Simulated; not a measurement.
# The valence band of Sb2S3 as photoemission sees it, part 2 of 3

Wanted: projected DOS of Sb2S3, weighted into photoemission and X-ray emission spectra, at several levels of theory. Spin–orbit coupling is left out of the bands throughout.

DFT, PBEsol, plane-wave PAW, default files, scalar-relativistic (the session's first sound run).

So far: The structure; Self-consistent run, DOS and bands.

## Step 2: Self-consistent run, DOS and bands (continued)

Electrostatic potential energy in the ac plane at fractional y = 0.250, with atoms of Sb and S within 0.2 Å of it. With pseudopotentials it is smooth inside the atoms' cores, unlike the true potential.

Ten even steps from '_' (-29 eV) to '@' (12 eV), each cell a mean:
```
@@##--______++%%@@@@@@@@@@%%####%%##--..::::::--##@@@@@@@@@@@@@@
@@##..__..__==%%@@@@@@@@##::....++##==::::::::==##@@@@@@@@@@@@@@
@@%%++....--##@@@@@@@@%%==__..__..**##++----==##%%@@@@@@@@@@@@@@
@@@@%%%%##%%@@@@@@@@@@%%++______--##%%%%%%%%%%@@@@@@@@@@@@@@@@@@
@@@@@@@@@@@@@@@@@@@@@@@@%%**==++##@@@@@@@@@@@@@@@@@@@@@@@@@@@@@@
@@@@@@@@@@@@@@@@@@@@@@@@@@@@@@@@@@@@@@@@@@@@@@@@@@@@@@@@@@@@@@@@
@@@@@@@@@@@@@@@@@@@@@@@@@@@@@@@@@@@@@@@@@@@@@@@@@@@@@@@@@@%%%%%%
**%%@@@@@@@@@@@@@@@@@@@@@@@@@@@@@@@@@@@@@@@@@@@@@@@@@@@@##--..::
..##%%##****##%%@@@@@@@@@@@@@@@@@@%%##++++**%%@@@@@@@@%%--__..__
::****--::::--**%%@@@@@@@@@@@@@@@@##--____..++@@@@@@@@%%==______
####==::::::::--##@@@@@@@@@@@@@@@@##..__..__==%%@@@@@@@@%%++--==
%%##==::::::::==##@@@@@@@@@@@@@@@@%%++..__::##@@@@@@@@@@@@@@%%@@
@@%%**==::::==**%%@@@@@@@@@@@@@@@@@@%%####%%@@@@@@@@@@@@@@@@@@@@
@@@@%%%%####%%%%@@@@@@@@%%##****##%%@@@@@@@@@@@@@@@@@@@@@@@@@@@@
@@@@@@@@@@@@@@@@@@@@@@%%##==::::--++%%@@@@@@@@%%**++**%%@@@@@@@@
@@@@@@@@@@@@@@@@@@@@@@%%++::::::::--**@@@@@@%%++______==%%@@@@@@
%%@@@@@@@@@@@@@@@@@@%%%%++::::::::--##@@@@@@%%--__..__..##%%%%%%
++##@@@@@@@@@@%%++--==####==::::--++%%@@@@@@@@**::__..==##**++==
::==##@@@@@@%%++______--##%%######%%@@@@@@@@@@@@%%######**--::::
::--**%%@@@@%%==__..__::##@@@@@@@@@@@@@@@@@@@@@@@@@@@@%%==::::::
::--##@@@@@@@@##--..::++%%@@@@@@@@@@@@@@@@@@@@@@@@@@@@%%++::..::
==##%%@@@@@@@@@@%%##%%%%@@@@@@@@@@@@@@@@%%%%@@@@@@@@@@@@%%++==--
%%@@@@@@@@@@@@@@@@@@@@@@@@@@@@@@@@@@%%**++++**%%@@@@@@@@@@%%%%%%
@@@@##++==**%%@@@@@@@@@@@@@@@@@@@@%%++::::::::++%%@@@@@@@@@@@@@@
```
Columns run along a (11.3 Å; values clipped at the 3rd and 97th percentile), rows up along c (11.2 Å). Atoms in or near the plane, at fractional coordinates: Sb at (0.65, 0.96), Sb at (0.15, 0.54), Sb at (0.97, 0.17), Sb at (0.47, 0.33), S at (0.62, 0.56), S at (0.12, 0.94), S at (0.45, 0.88), S at (0.95, 0.62), S at (0.79, 0.31), S at (0.29, 0.19).

Valence density in the ac plane at fractional y = 0.250, with atoms of Sb and S within 0.2 Å of it. It is the smooth field of the valence electrons, not physical close to the nuclei.

Ten steps, logarithmic in the rise over the least value, from '0' (0 e/Å³) to '9' (19 e/Å³), each cell a mean:
```
12343431000112222236997310000000
12332432000123333335886310000000
12333321000233234322332100000000
01222210000133333211111000000000
00010000000123332100000000000000
00000000000001111000000000000000
11000000000000000000000000001222
32100000000000000011110000012343
33212211000000000123332100013323
43235542100000001233343100013333
32369973100000001243233200012333
11368963100000001234432100001111
01235532100000001122221000000000
00111111000001121111100011110000
00000000000013554210001123321000
00000000000125897421001333332100
10000000111225897421002332342111
21100012333323454210001333432223
53100023433332221100000122222467
84210023323321000000000001112599
63210012333321000000000000012478
32100001222110000000110000001233
11111100001000000012222100000111
11233321000000101124665210000000
```
Columns run along a (11.3 Å), rows up along c (11.2 Å). Atoms in or near the plane, at fractional coordinates: Sb at (0.65, 0.96), Sb at (0.15, 0.54), Sb at (0.97, 0.17), Sb at (0.47, 0.33), S at (0.62, 0.56), S at (0.12, 0.94), S at (0.45, 0.88), S at (0.95, 0.62), S at (0.79, 0.31), S at (0.29, 0.19).

Recipe: projected DOS times atomic cross section and asymmetry factor (unpolarised light, 54.7° from the beam), occupied states only, Fermi edge at 300 K, a Lorentzian width of 0.1 eV growing by 0 eV per eV of binding energy, and a resolution of 0.2 eV. Curves are cut 10 eV under the photon energy, above any shell that the free atom's threshold puts out of reach, or at the lower edge of the window: 10.8 eV at 21.2 eV, 29.4 eV at 100 eV, 29.4 eV at 1486.7 eV, 29.4 eV at 8047.8 eV and 29.4 eV at 9251.7 eV. Matrix elements of the solid and inelastic losses aren't modelled, nor non-dipole terms, which matter above 3 keV.

Share of each shell in the spectrum's area (%), by photon energy:

| shell | 21.2 eV | 100 eV | 1486.7 eV | 8047.8 eV | 9251.7 eV |
| --- | --- | --- | --- | --- | --- |
| S 3s | 0.0 | 7.7 | 5.6 | 12.6 | 13.4 |
| S 3p | 78.5 | 21.1 | 3.6 | 1.8 | 1.6 |
| Sb 5s | 0.3 | 1.7 | 2.8 | 16.3 | 19.0 |
| Sb 5p | 21.2 | 0.9 | 2.5 | 8.0 | 8.6 |
| Sb 4d | 0.0 | 68.6 | 85.5 | 61.4 | 57.5 |

Cross sections used, in Mb an electron:

```csv
shell,21.2 eV,100 eV,1486.7 eV,8047.8 eV,9251.7 eV
S 3s,-,0.12,9.8e-4,1.5e-5,1.0e-5
S 3p,1.1,0.13,2.5e-4,8.4e-7,5.0e-7
Sb 5s,0.016,0.037,7.3e-4,2.8e-5,2.1e-5
Sb 5p,0.97,0.016,5.0e-4,1.1e-5,7.5e-6
Sb 4d,-,0.29,0.0043,2.1e-5,1.2e-5
```

At this level the gap is 1.23 eV on the path.

## Step 3: With RPBE

This step: DFT, RPBE, plane-wave PAW, default files, scalar-relativistic.

The run is repeated with RPBE on the same cell, to see how much the levels hang on the functional.

Input file input.yaml:

```yaml
crystal:
  lattice:
    - [11.311, 0.0, 0.0]
    - [0.0, 3.8389, 0.0]
    - [0.0, 0.0, 11.223]
  atoms:
    - { symbol: Sb, position: [0.64941, 0.25, 0.96398] }
    - { symbol: Sb, position: [0.85059, 0.75, 0.46398] }
    - { symbol: Sb, position: [0.14941, 0.25, 0.53602] }
    - { symbol: Sb, position: [0.35059, 0.75, 0.03602] }
    - { symbol: Sb, position: [0.52939, 0.75, 0.67405] }
    - { symbol: Sb, position: [0.97061, 0.25, 0.17405] }
    - { symbol: Sb, position: [0.02939, 0.75, 0.82595] }
    - { symbol: Sb, position: [0.47061, 0.25, 0.32595] }
    - { symbol: S, position: [0.6249, 0.25, 0.5611] }
    - { symbol: S, position: [0.8751, 0.75, 0.0611] }
    - { symbol: S, position: [0.1249, 0.25, 0.9389] }
    - { symbol: S, position: [0.3751, 0.75, 0.4389] }
    - { symbol: S, position: [0.4502, 0.25, 0.877] }
    - { symbol: S, position: [0.0498, 0.75, 0.377] }
    - { symbol: S, position: [0.9502, 0.25, 0.623] }
    - { symbol: S, position: [0.5498, 0.75, 0.123] }
    - { symbol: S, position: [0.70786, 0.75, 0.80819] }
    - { symbol: S, position: [0.79214, 0.25, 0.30819] }
    - { symbol: S, position: [0.20786, 0.75, 0.69181] }
    - { symbol: S, position: [0.29214, 0.25, 0.19181] }
kpoints:
  mp_grid: { grid: [2, 6, 2] }
  band_path:
    path:
      - [0.0, 0.0, 0.0]
      - [0.5, 0.0, 0.0]
      - [0.5, 0.5, 0.0]
      - [0.0, 0.5, 0.0]
      - [0.0, 0.0, 0.0]
      - [0.0, 0.0, 0.5]
      - [0.5, 0.0, 0.5]
      - [0.5, 0.5, 0.5]
      - [0.0, 0.5, 0.5]
      - [0.0, 0.0, 0.5]
    npoints: 6
scf:
  occupations: { method: fermi_dirac, width: 0.02 }
  n_extra_bands: 40
hamiltonian:
  xc: rpbe
  pseudopotentials: { kind: paw }
output:
  forces: true
  stress: true
  dos:
    projected:
      site_lists:
        Sb1: [0, 1, 2, 3]
        Sb5: [4, 5, 6, 7]
        S9: [8, 9, 10, 11]
        S13: [12, 13, 14, 15]
        S17: [16, 17, 18, 19]
    de: 0.05
    e_range: [-30, 12]
    nscf_kmesh: { grid: [4, 10, 4] }
  fatbands: true
```

Run with:

```sh
> dft run input.yaml --threads 2 --pin off --max-ram 6144MiB --backend cpu --events-out ev --progress --plain --runs-dir out
```

It took 4.7 min on 2 threads of Arm Neoverse V2, shared host; peak memory 2.1 GiB; 9.5 min of CPU time.

Numbers from this step:

```yaml
free_energy: -62816.4734 eV
fermi_energy: 8.022 eV
pressure: 4.325 GPa
gap_on_the_k_mesh: 1.359 eV
share_of_occupied_states_in_no_projected_shell: 0.0053 of the occupied states in the window
gap_on_the_path: 1.359 eV
least_direct_gap_on_the_path: 1.458 eV
```

The electronic bands at the labelled points (eV, zero at the valence-band maximum; v1 is the highest filled band, c1 the lowest empty one):

```
  point     v4     v3     v2     v1    c1    c2    c3    c4
      Γ  -0.23  -0.23  -0.20   0.00  1.48  1.60  1.61  1.83
halfway  -0.24  -0.14  -0.09  -0.09  1.56  1.65  1.67  1.76
      X  -0.21  -0.21  -0.05  -0.05  1.57  1.57  1.82  1.82
halfway  -0.60  -0.60  -0.41  -0.41  1.73  1.73  2.59  2.59
      S  -0.47  -0.47  -0.47  -0.47  2.27  2.27  2.27  2.27
halfway  -0.61  -0.61  -0.33  -0.33  2.25  2.25  2.28  2.28
      Y  -0.69  -0.69  -0.25  -0.25  2.21  2.21  2.29  2.29
halfway  -0.61  -0.46  -0.44  -0.31  1.64  2.13  2.37  2.56
      Γ  -0.23  -0.23  -0.20   0.00  1.48  1.60  1.61  1.83
halfway  -0.26  -0.18  -0.13  -0.08  1.40  1.42  1.85  2.10
      Z  -0.22  -0.22  -0.10  -0.10  1.36  1.36  2.15  2.15
halfway  -0.28  -0.28  -0.16  -0.16  1.37  1.37  2.16  2.16
      U  -0.36  -0.36  -0.26  -0.26  1.39  1.39  2.16  2.16
halfway  -0.42  -0.42  -0.41  -0.41  2.15  2.15  2.25  2.25
      R  -0.81  -0.81  -0.81  -0.81  2.14  2.14  2.14  2.14
halfway  -0.87  -0.87  -0.61  -0.61  1.98  1.98  2.22  2.22
      T  -0.76  -0.76  -0.51  -0.51  1.90  1.90  2.22  2.22
halfway  -0.43  -0.43  -0.36  -0.36  2.04  2.04  2.10  2.10
      Z  -0.22  -0.22  -0.10  -0.10  1.36  1.36  2.15  2.15
```

Of the projections kept (Sb s, Sb p, S s, S p, not projected), the largest for each band there; the rest of the weight can lie on other orbitals:

```csv
point,v4,v3,v2,v1,c1,c2,c3,c4
Γ,S p 0.70,S p 0.75,S p 0.68,S p 0.71,Sb p 0.67,Sb p 0.59,Sb p 0.59,Sb p 0.59
X,S p 0.70,S p 0.70,S p 0.72,S p 0.72,Sb p 0.63,Sb p 0.63,Sb p 0.56,Sb p 0.56
S,S p 0.76,S p 0.76,S p 0.76,S p 0.76,Sb p 0.54,Sb p 0.54,Sb p 0.54,Sb p 0.54
Y,S p 0.82,S p 0.82,S p 0.71,S p 0.71,Sb p 0.59,Sb p 0.59,Sb p 0.62,Sb p 0.62
Γ,S p 0.70,S p 0.75,S p 0.68,S p 0.71,Sb p 0.67,Sb p 0.59,Sb p 0.59,Sb p 0.59
Z,S p 0.75,S p 0.75,S p 0.75,S p 0.75,Sb p 0.60,Sb p 0.60,Sb p 0.59,Sb p 0.59
```

Maxima picked by a test of local sharpness, so broad peaks and shoulders can be missing; peaks within 0.45 eV of a curve's cut are left out. Valence peaks, by row:

```
photon energy (eV)  binding energy (eV)  height (% of the maximum within 13 eV)  main shell  its share (%)
              21.2                8.831                                   16.28        S 3p          90.94
              21.2                6.731                                   4.651        S 3p          81.53
              21.2                4.331                                   79.27        S 3p           67.2
              21.2                3.231                                   89.04        S 3p           70.2
              21.2                2.681                                   90.49        S 3p           73.8
              21.2                2.131                                   83.59        S 3p          79.06
              21.2                1.381                                     100        S 3p          91.22
              21.2               0.5807                                   87.32        S 3p          90.24
               150                12.03                                     100        S 3s          96.06
               150                8.781                                   38.37        S 3p          38.81
               150                6.781                                   11.85        S 3s          41.17
               150                4.331                                   59.73        S 3p          90.33
               150                3.181                                   69.38        S 3p          91.24
               150                2.681                                   74.09        S 3p           91.3
               150                1.331                                   96.33        S 3p          95.93
               150               0.5807                                   86.24        S 3p          92.56
              1487                12.03                                     100        S 3s          90.41
              1487                8.781                                   40.98       Sb 5s          70.63
              1487                6.781                                   11.93       Sb 5s          50.75
              1487                4.331                                   27.71       Sb 5p          48.62
              1487                3.231                                   30.22       Sb 5p          45.48
              1487                2.731                                   30.51        S 3p          41.42
              1487                1.281                                   27.04        S 3p          63.62
              1487               0.5307                                   30.09        S 3p          49.51
              5950                12.03                                     100        S 3s          86.88
              5950                8.831                                   68.71       Sb 5s          86.64
              5950                6.781                                   17.48       Sb 5s          70.62
              5950                4.331                                    23.7       Sb 5p          70.36
              5950                3.231                                   25.32       Sb 5p          67.19
              5950                2.731                                   25.14       Sb 5p           61.1
              5950               0.4807                                   29.13       Sb 5s           68.7
```

Spectra as before, but with a recipe of its own (widths, and in some runs the light), which changes peak heights and what is resolved: Gaussian 0.35 eV, Lorentzian 0.2 eV plus 0 times the binding energy, linear light, analyser at 0°, Fermi edge at 77 K; some photon energies differ too.

Side by side:

```csv
quantity,this run,base run,difference
gap on the path (eV),1.3591,1.2344,0.125
least direct gap on the path (eV),1.4582,1.3116,0.147
gap on the k-mesh (eV),1.3591,1.2364,0.123
```

One result that differs is the least direct gap on the path, 1.46 eV against 1.31 eV.

At this level the gap is 1.36 eV on the path.

## Step 4: With LDA

This step: DFT, LDA, plane-wave PAW, default files, scalar-relativistic.

The run is repeated with LDA on the same cell, to see how much the levels hang on the functional.

Changes to input.yaml since step 3:

```diff
@@ -45,3 +45,3 @@
 hamiltonian:
-  xc: rpbe
+  xc: lda
   pseudopotentials: { kind: paw }
```

Run time: 4.7 min. Hardware: 2 threads; peak memory 2 GiB; 9.4 min of CPU time.

This step gave:

- free energy: -61126.4078 eV
- Fermi energy: 7.530 eV
- pressure: -1.916 GPa
- gap on the k-mesh: 1.216 eV
- share of occupied states in no projected shell: 0.0054 of the occupied states in the window
- gap on the path: 1.211 eV
- least direct gap on the path: 1.273 eV

Electronic bands along the path, in eV, zero at the valence-band maximum; v1 is the highest filled band, c1 the lowest empty one:

| point | v4 | v3 | v2 | v1 | c1 | c2 | c3 | c4 |
| --- | --- | --- | --- | --- | --- | --- | --- | --- |
| Γ | -0.20 | -0.19 | -0.19 | 0.00 | 1.31 | 1.46 | 1.52 | 1.71 |
| halfway | -0.21 | -0.13 | -0.10 | -0.05 | 1.44 | 1.53 | 1.53 | 1.62 |
| X | -0.20 | -0.20 | -0.02 | -0.02 | 1.45 | 1.45 | 1.70 | 1.70 |
| halfway | -0.57 | -0.57 | -0.36 | -0.36 | 1.58 | 1.58 | 2.52 | 2.52 |
| S | -0.44 | -0.44 | -0.44 | -0.44 | 2.17 | 2.17 | 2.17 | 2.17 |
| halfway | -0.57 | -0.57 | -0.31 | -0.31 | 2.12 | 2.12 | 2.19 | 2.19 |
| Y | -0.64 | -0.64 | -0.22 | -0.22 | 2.11 | 2.11 | 2.17 | 2.17 |
| halfway | -0.58 | -0.42 | -0.39 | -0.28 | 1.49 | 2.02 | 2.27 | 2.49 |
| Γ | -0.20 | -0.19 | -0.19 | 0.00 | 1.31 | 1.46 | 1.52 | 1.71 |
| halfway | -0.24 | -0.14 | -0.10 | -0.06 | 1.24 | 1.30 | 1.72 | 1.99 |
| Z | -0.19 | -0.19 | -0.07 | -0.07 | 1.22 | 1.22 | 2.03 | 2.03 |
| halfway | -0.25 | -0.25 | -0.12 | -0.12 | 1.24 | 1.24 | 2.03 | 2.03 |
| U | -0.34 | -0.34 | -0.21 | -0.21 | 1.25 | 1.25 | 2.03 | 2.03 |
| halfway | -0.38 | -0.38 | -0.36 | -0.36 | 2.04 | 2.04 | 2.12 | 2.12 |
| R | -0.77 | -0.77 | -0.77 | -0.77 | 2.00 | 2.00 | 2.00 | 2.00 |
| halfway | -0.81 | -0.81 | -0.57 | -0.57 | 1.86 | 1.86 | 2.09 | 2.09 |
| T | -0.70 | -0.70 | -0.48 | -0.48 | 1.78 | 1.78 | 2.09 | 2.09 |
| halfway | -0.39 | -0.39 | -0.30 | -0.30 | 1.92 | 1.92 | 1.98 | 1.98 |
| Z | -0.19 | -0.19 | -0.07 | -0.07 | 1.22 | 1.22 | 2.03 | 2.03 |

Of the projections kept (Sb s, Sb p, S s, S p, not projected), the largest for each band there; the rest of the weight can lie on other orbitals:

```csv
point,v4,v3,v2,v1,c1,c2,c3,c4
Γ,S p 0.71,S p 0.69,S p 0.76,S p 0.72,Sb p 0.66,Sb p 0.59,Sb p 0.57,Sb p 0.59
X,S p 0.72,S p 0.72,S p 0.73,S p 0.73,Sb p 0.62,Sb p 0.62,Sb p 0.55,Sb p 0.55
S,S p 0.77,S p 0.77,S p 0.77,S p 0.77,Sb p 0.53,Sb p 0.53,Sb p 0.53,Sb p 0.53
Y,S p 0.83,S p 0.83,S p 0.72,S p 0.72,Sb p 0.59,Sb p 0.59,Sb p 0.61,Sb p 0.61
Γ,S p 0.71,S p 0.69,S p 0.76,S p 0.72,Sb p 0.66,Sb p 0.59,Sb p 0.57,Sb p 0.59
Z,S p 0.75,S p 0.75,S p 0.78,S p 0.78,Sb p 0.58,Sb p 0.58,Sb p 0.58,Sb p 0.58
```

The two runs compared:

```
                         quantity  this run  base run  difference
             gap on the path (eV)    1.2113    1.2344     -0.0231
least direct gap on the path (eV)    1.2729    1.3116     -0.0387
           gap on the k-mesh (eV)    1.2163    1.2364     -0.0200
```

The two runs differ clearly in the least direct gap on the path: 1.27 eV against 1.31 eV.

At this level the gap is 1.21 eV on the path.

(Part 2 of 3 ends here.)

[Logs are printed without paths, hosts, clocks, repeated set-up lines and the standing remarks that a program may print on its own settings, such as how far it seeks lower states.]

[Hosts, paths, dates, database ids (printed as entryN), source tags and the programs' standing remarks are cut or masked in the printed files.]

[Maps of the electrostatic potential energy from the program leave out the sawtooth potential of an applied field or a dipole correction, so their vacuum need not be flat; work functions include it.]

[Peak lists hold at most the 14 tallest peaks of each spectrum; further lines can be left out.]
